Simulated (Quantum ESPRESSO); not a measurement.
**KF (Fm-3m): phonons against volume**

Wanted: mode Grüneisen parameters of KF and a free-energy fit over volumes.

Experimental results on record:
- volume expansion coefficient 104.4 1e-6/K and heat capacity C_P per formula unit 49 J/mol/K near room temperature (given in “High-Throughput Prediction of Finite-Temperature Properties using the Quasi-Harmonic Approximation”, 2016, arXiv:1603.06924)
- volume expansion coefficient 95.1 1e-6/K near room temperature (given in “Descriptors for thermal expansion in solids”, 2017, arXiv:1701.03966)

Main program and level: Quantum ESPRESSO 7.5; DFT PBE, scalar-relativistic, plane waves, GBRV ultrasoft pseudopotentials.

## Step 1: Set-up

It takes space group Fm-3m (No. 225, cubic). Conventional cell: a = 5.344 Å, b = 5.344 Å, c = 5.344 Å, α = 90.00°, β = 90.00°, γ = 90.00°. K has 6 F at 2.67 Å nearest. Nearest to F lie 6 K at 2.67 Å. Farther neighbours and most contacts between anions are not listed.

As a file:

```cif
data_structure
_symmetry_space_group_name_H-M 'Fm-3m'
_symmetry_Int_Tables_number 225
_cell_length_a 5.3437
_cell_length_b 5.3437
_cell_length_c 5.3437
_cell_angle_alpha 90.000
_cell_angle_beta 90.000
_cell_angle_gamma 90.000
_cell_volume 152.59
loop_
_atom_site_label
_atom_site_type_symbol
_atom_site_symmetry_multiplicity
_atom_site_Wyckoff_symbol
_atom_site_fract_x
_atom_site_fract_y
_atom_site_fract_z
_atom_site_occupancy
K1 K 4 a 0.00000 0.00000 0.00000 1
F1 F 4 b 0.50000 0.00000 0.00000 1
```

## Step 2: Probe on a coarse mesh

Before spending time, one coarse run tells the gap and the pressure of the starting cell.

Input file probe.in:

```
 &control
    calculation='scf',
    prefix='x',
    outdir='./tmp',
    pseudo_dir='./pseudo',
    tprnfor=.true.,
    tstress=.true.,
    verbosity='high',
 /
 &system
    ibrav=0,
    nat=2,
    ntyp=2,
    ecutwfc=45.0,
    ecutrho=270.0,
    occupations='smearing',
    smearing='gaussian',
    degauss=0.01,
 /
 &electrons
    conv_thr=1.0d-07,
    mixing_beta=0.7,
    electron_maxstep=100,
 /
ATOMIC_SPECIES
 K      39.0983  K.upf
 F      18.9984  F.upf
CELL_PARAMETERS angstrom
     0.000000000    2.671850000    2.671850000
     2.671850000    0.000000000    2.671850000
     2.671850000    2.671850000    0.000000000
ATOMIC_POSITIONS crystal
 K      0.000000000   0.000000000   0.000000000
 F      0.500000000   0.500000000   0.500000000
K_POINTS automatic
 6 6 6 0 0 0
```

Run with:

```console
$ OMP_NUM_THREADS=1 mpirun -n 4 pw.x -nk 4 -in probe.in > probe.out
```

The log of the run:

```text
Program PWSCF v.7.5

     This program is part of the open-source Quantum ESPRESSO suite
     for quantum simulation of materials; please cite
         "P. Giannozzi et al., J. Phys.:Condens. Matter 21 395502 (2009);
         "P. Giannozzi et al., J. Phys.:Condens. Matter 29 465901 (2017);
         "P. Giannozzi et al., J. Chem. Phys. 152 154105 (2020);
     in publications or presentations arising from this work. More details at

     Message from routine setup:
     using ibrav=0 with symmetry is DISCOURAGED, use correct ibrav instead

     G-vector sticks info
     --------------------
     sticks:   dense  smooth     PW     G-vecs:    dense   smooth      PW
     Sum         955     637    199                19339    10489    1837

     Using Slab Decomposition

     bravais-lattice index     =            0
     lattice parameter (alat)  =       7.1405  a.u.
     unit-cell volume          =     257.4322 (a.u.)^3
     number of atoms/cell      =            2
     number of atomic types    =            2
     number of electrons       =        16.00
     number of Kohn-Sham states=           12
     kinetic-energy cutoff     =      45.0000  Ry
     charge density cutoff     =     270.0000  Ry
     scf convergence threshold =      1.0E-07
     mixing beta               =       0.7000
     number of iterations used =            8  plain     mixing
     Exchange-correlation=  SLA  PW   PBX  PBC
                           (   1   4   3   4   0   0   0)

     celldm(1)=   7.140456  celldm(2)=   0.000000  celldm(3)=   0.000000
     celldm(4)=   0.000000  celldm(5)=   0.000000  celldm(6)=   0.000000

     crystal axes: (cart. coord. in units of alat)
               a(1) = (   0.000000   0.707107   0.707107 )
               a(2) = (   0.707107   0.000000   0.707107 )
               a(3) = (   0.707107   0.707107   0.000000 )

     reciprocal axes: (cart. coord. in units 2 pi/alat)
               b(1) = ( -0.707107  0.707107  0.707107 )
               b(2) = (  0.707107 -0.707107  0.707107 )
               b(3) = (  0.707107  0.707107 -0.707107 )

     PseudoPot. # 1 for K  read from file:
     ./pseudo/K.upf
     Pseudo is Ultrasoft + core correction, Zval =  9.0
     Using radial grid of  841 points,  6 beta functions with:
                l(1) =   0
                l(2) =   0
                l(3) =   1
                l(4) =   1
                l(5) =   2
                l(6) =   2
     Q(r) pseudized with  6 coefficients,  rinner =    1.500   1.500   1.500
                                                       1.500   1.500

     PseudoPot. # 2 for F  read from file:
     ./pseudo/F.upf
     Pseudo is Ultrasoft, Zval =  7.0
     Using radial grid of  799 points,  4 beta functions with:
                l(1) =   0
                l(2) =   0
                l(3) =   1
                l(4) =   1
     Q(r) pseudized with  8 coefficients,  rinner =    0.950   0.950   0.950

     atomic species   valence    mass     pseudopotential
     K                 9.00    39.09830     K ( 1.00)
     F                 7.00    18.99840     F ( 1.00)

     48 Sym. Ops., with inversion, found

                                    s                        frac. trans.

      isym =  1     identity

 cryst.   s( 1) = (     1          0          0      )
                  (     0          1          0      )
                  (     0          0          1      )

 cart.    s( 1) = (  1.0000000 -0.0000000  0.0000000 )
                  ( -0.0000000  1.0000000  0.0000000 )
                  ( -0.0000000  0.0000000  1.0000000 )

      isym =  2     180 deg rotation - cart. axis [0,0,1]

 cryst.   s( 2) = (     0          1         -1      )
                  (     1          0         -1      )
                  (     0          0         -1      )

 cart.    s( 2) = ( -1.0000000  0.0000000  0.0000000 )
                  (  0.0000000 -1.0000000  0.0000000 )
                  (  0.0000000 -0.0000000  1.0000000 )

      isym =  3     180 deg rotation - cart. axis [0,1,0]

 cryst.   s( 3) = (     0         -1          1      )
                  (     0         -1          0      )
                  (     1         -1          0      )

 cart.    s( 3) = ( -1.0000000 -0.0000000 -0.0000000 )
                  (  0.0000000  1.0000000 -0.0000000 )
                  (  0.0000000  0.0000000 -1.0000000 )

      isym =  4     180 deg rotation - cart. axis [1,0,0]

 cryst.   s( 4) = (    -1          0          0      )
                  (    -1          0          1      )
                  (    -1          1          0      )

 cart.    s( 4) = (  1.0000000  0.0000000 -0.0000000 )
                  ( -0.0000000 -1.0000000 -0.0000000 )
                  ( -0.0000000 -0.0000000 -1.0000000 )

      isym =  5     180 deg rotation - cart. axis [1,1,0]

 cryst.   s( 5) = (    -1          0          1      )
[...]
cart.    s( 5) = ( -0.0000000  1.0000000 -0.0000000 )
[...]
isym =  6     180 deg rotation - cart. axis [1,-1,0]

 cryst.   s( 6) = (     0         -1          0      )
[...]
cart.    s( 6) = (  0.0000000 -1.0000000 -0.0000000 )
[...]
isym =  7      90 deg rotation - cart. axis [0,0,-1]

 cryst.   s( 7) = (     0          1          0      )
[...]
cart.    s( 7) = (  0.0000000  1.0000000  0.0000000 )
[...]
isym =  8      90 deg rotation - cart. axis [0,0,1]

 cryst.   s( 8) = (     1          0         -1      )
[...]
cart.    s( 8) = ( -0.0000000 -1.0000000  0.0000000 )
[...]
isym =  9     180 deg rotation - cart. axis [1,0,1]

 cryst.   s( 9) = (    -1          1          0      )
[...]
cart.    s( 9) = (  0.0000000  0.0000000  1.0000000 )
[...]
isym = 10     180 deg rotation - cart. axis [-1,0,1]

 cryst.   s(10) = (     0          0         -1      )
[...]
cart.    s(10) = ( -0.0000000  0.0000000 -1.0000000 )
[...]
isym = 11      90 deg rotation - cart. axis [0,1,0]

 cryst.   s(11) = (     0          0          1      )
[...]
cart.    s(11) = ( -0.0000000 -0.0000000  1.0000000 )
[...]
isym = 12      90 deg rotation - cart. axis [0,-1,0]

 cryst.   s(12) = (     1         -1          0      )
[...]
cart.    s(12) = (  0.0000000 -0.0000000 -1.0000000 )
[...]
isym = 13     180 deg rotation - cart. axis [0,1,1]

[...]
10.5925  12.1131  13.5645  13.5646

     occupation numbers
     1.0000   1.0000   1.0000   1.0000   1.0000   1.0000   1.0000   1.0000
     0.0000   0.0000   0.0000   0.0000

          k = 0.2357 0.0000-0.0000 (  1319 PWs)   bands (ev):

   -24.5915 -17.1647  -7.9215  -7.9215  -7.9152   1.1525   1.4819   1.4819
     8.6038  11.3346  12.8864  12.8866

     occupation numbers
     1.0000   1.0000   1.0000   1.0000   1.0000   1.0000   1.0000   1.0000
     0.0000   0.0000   0.0000   0.0000

          k = 0.3536 0.1179-0.1179 (  1315 PWs)   bands (ev):

   -24.5534 -17.1889  -8.0630  -7.9572  -7.9505   0.9853   1.3417   1.3874
     9.8462  10.9605  13.3935  13.5761

     occupation numbers
     1.0000   1.0000   1.0000   1.0000   1.0000   1.0000   1.0000   1.0000
     0.0000   0.0000   0.0000   0.0000

          k =-0.2357-0.4714 0.4714 (  1310 PWs)   bands (ev):

   -24.5222 -17.2121  -8.1681  -8.0013  -7.9500   0.8964   1.2097   1.2378
    10.7379  11.6123  13.3670  13.9070

     occupation numbers
     1.0000   1.0000   1.0000   1.0000   1.0000   1.0000   1.0000   1.0000
     0.0000   0.0000   0.0000   0.0000

          k =-0.1179-0.3536 0.3536 (  1315 PWs)   bands (ev):

   -24.5295 -17.2108  -8.1308  -8.0196  -7.9072   0.8639   1.1803   1.3146
    10.6216  11.5363  13.3019  13.7067

     occupation numbers
     1.0000   1.0000   1.0000   1.0000   1.0000   1.0000   1.0000   1.0000
     0.0000   0.0000   0.0000   0.0000

          k = 0.0000-0.2357 0.2357 (  1327 PWs)   bands (ev):

[...]
occupation numbers
[...]
k = 0.4714 0.0000-0.0000 (  1299 PWs)   bands (ev):

[...]
occupation numbers
[...]
k =-0.1179-0.5893 0.5893 (  1314 PWs)   bands (ev):

[...]
occupation numbers
[...]
k =-0.0000-0.4714 0.4714 (  1316 PWs)   bands (ev):

[...]
occupation numbers
[...]
k =-0.7071 0.0000 0.0000 (  1298 PWs)   bands (ev):

   -24.5067 -17.1595  -8.4251  -8.0793  -8.0793   1.3009   1.4549   1.4549
     9.7300  11.8259  13.3147  15.0413

     occupation numbers
     1.0000   1.0000   1.0000   1.0000   1.0000   1.0000   1.0000   1.0000
     0.0000   0.0000   0.0000   0.0000

          k =-0.2357-0.4714 0.7071 (  1314 PWs)   bands (ev):

   -24.5244 -17.1933  -8.1625  -8.1063  -7.9496   1.0157   1.2408   1.3990
    10.7998  10.9096  13.1979  14.3917

     occupation numbers
     1.0000   1.0000   1.0000   1.0000   1.0000   1.0000   1.0000   1.0000
     0.0000   0.0000   0.0000   0.0000

          k =-0.1179-0.3536 0.5893 (  1302 PWs)   bands (ev):

   -24.5098 -17.1954  -8.2195  -8.1706  -7.9510   1.0353   1.2821   1.3023
    11.0871  11.4183  12.9455  14.6511

     occupation numbers
     1.0000   1.0000   1.0000   1.0000   1.0000   1.0000   1.0000   1.0000
     0.0000   0.0000   0.0000   0.0000

          k =-0.7071 0.2357 0.0000 (  1312 PWs)   bands (ev):

   -24.5046 -17.1778  -8.3403  -8.1675  -7.9875   1.1927   1.3183   1.3927
    10.4690  12.1348  12.4568  14.9680

     occupation numbers
     1.0000   1.0000   1.0000   1.0000   1.0000   1.0000   1.0000   1.0000
     0.0000   0.0000   0.0000   0.0000

     the Fermi energy is     5.8058 ev

!    total energy              =    -105.84825104 Ry
     estimated scf accuracy    <       0.00000002 Ry
     smearing contrib. (-TS)   =      -0.00000000 Ry
     internal energy E=F+TS    =    -105.84825104 Ry

     The total energy is F=E-TS. E is the sum of the following terms:
     one-electron contribution =     -43.86660220 Ry
     hartree contribution      =      29.20289020 Ry
     xc contribution           =     -18.56332601 Ry
     ewald contribution        =     -72.62121304 Ry

     convergence has been achieved in   7 iterations

     Forces acting on atoms (cartesian axes, Ry/au):

     atom    1 type  1   force =    -0.00000000    0.00000000    0.00000000
     atom    2 type  2   force =     0.00000000    0.00000000    0.00000000
     The non-local contrib.  to forces
     atom    1 type  1   force =    -0.00000000    0.00000000   -0.00000000
     atom    2 type  2   force =     0.00000000   -0.00000000    0.00000000
     The ionic contribution  to forces
     atom    1 type  1   force =     0.00000000    0.00000000    0.00000000
     atom    2 type  2   force =     0.00000000   -0.00000000    0.00000000
     The local contribution  to forces
     atom    1 type  1   force =     0.00000000   -0.00000000    0.00000000
     atom    2 type  2   force =    -0.00000000   -0.00000000   -0.00000000
     The core correction contribution to forces
     atom    1 type  1   force =     0.00000000   -0.00000000    0.00000000
     atom    2 type  2   force =     0.00000000    0.00000000    0.00000000
     The Hubbard contrib.    to forces
     atom    1 type  1   force =     0.00000000    0.00000000    0.00000000
     atom    2 type  2   force =     0.00000000    0.00000000    0.00000000
     The SCF correction term to forces
     atom    1 type  1   force =    -0.00000000    0.00000000    0.00000000
     atom    2 type  2   force =    -0.00000000    0.00000000    0.00000000

     Total force =     0.000000     Total SCF correction =     0.000000

     Computing stress (Cartesian axis) and pressure

          total   stress  (Ry/bohr**3)                   (kbar)     P=       10.99
   0.00007474  -0.00000000   0.00000000           10.99       -0.00        0.00
  -0.00000000   0.00007474  -0.00000000           -0.00       10.99       -0.00
  -0.00000000  -0.00000000   0.00007474           -0.00       -0.00       10.99

     kinetic stress (kbar)  13893.94     -0.00     -0.00
                                0.00  13893.94     -0.00
                                0.00      0.00  13893.94

     local   stress (kbar)  -6773.35     -0.00      0.00
                               -0.00  -6773.35      0.00
                                0.00      0.00  -6773.35

     nonloc. stress (kbar)   4509.95     -0.00     -0.00
                               -0.00   4509.95     -0.00
                               -0.00     -0.00   4509.95

     hartree stress (kbar)   5562.49      0.00      0.00
                                0.00   5562.49      0.00
                                0.00      0.00   5562.49

     exc-cor stress (kbar)  -3111.21     -0.00      0.00
                               -0.00  -3111.21      0.00
                                0.00      0.00  -3111.21

     corecor stress (kbar)   -238.11     -0.00     -0.00
                               -0.00   -238.11     -0.00
                               -0.00     -0.00   -238.11

     ewald   stress (kbar) -13832.70     -0.00      0.00
                               -0.00 -13832.70      0.00
                                0.00      0.00 -13832.70

     hubbard stress (kbar)      0.00      0.00      0.00
                                0.00      0.00      0.00
                                0.00      0.00      0.00

     DFT-D   stress (kbar)      0.00      0.00      0.00
[...]
XDM     stress (kbar)      0.00      0.00      0.00
[...]
dft-nl  stress (kbar)      0.00      0.00      0.00
                                0.00      0.00      0.00
                                0.00      0.00      0.00

     TS-vdW  stress (kbar)      0.00      0.00      0.00
                                0.00      0.00      0.00
                                0.00      0.00      0.00

     MDB     stress (kbar)      0.00      0.00      0.00
                                0.00      0.00      0.00
                                0.00      0.00      0.00

     3D-RISM stress (kbar)      0.00      0.00      0.00
                                0.00      0.00      0.00
                                0.00      0.00      0.00

     Writing all to output data dir ./tmp/x.save/ :
     XML data file, charge density, pseudopotentials, collected wavefunctions

   JOB DONE.
```

It took 3.9 s on 4 MPI ranks of Intel Xeon Platinum 8175M at 2.50GHz (Skylake/Cascade Lake), shared host.

Numbers from this step:

| Item | Value |
| --- | --- |
| volume per atom | 19.07 Å³ |
| pressure | 1.099 GPa |
| gap on the k-mesh | 6.174 eV |

The start is under 1.1 GPa at this level and looks like an insulator or semiconductor on this mesh.

[end of part 1 of 8]

[Logs are printed without paths, hosts, clocks, repeated set-up lines and the standing remarks that a program may print on its own settings, such as how far it seeks lower states.]

[Hosts, paths, dates, database ids (printed as entryN), source tags and the programs' standing remarks are cut or masked in the printed files.]

[A step with changed settings may run another functional than the one named; its input shows which.]

[Pressures of single members of a volume series are the stress at the run's cutoff; with an incomplete basis they can lie off −dE/dV of the same runs, and they are not shown converged.]
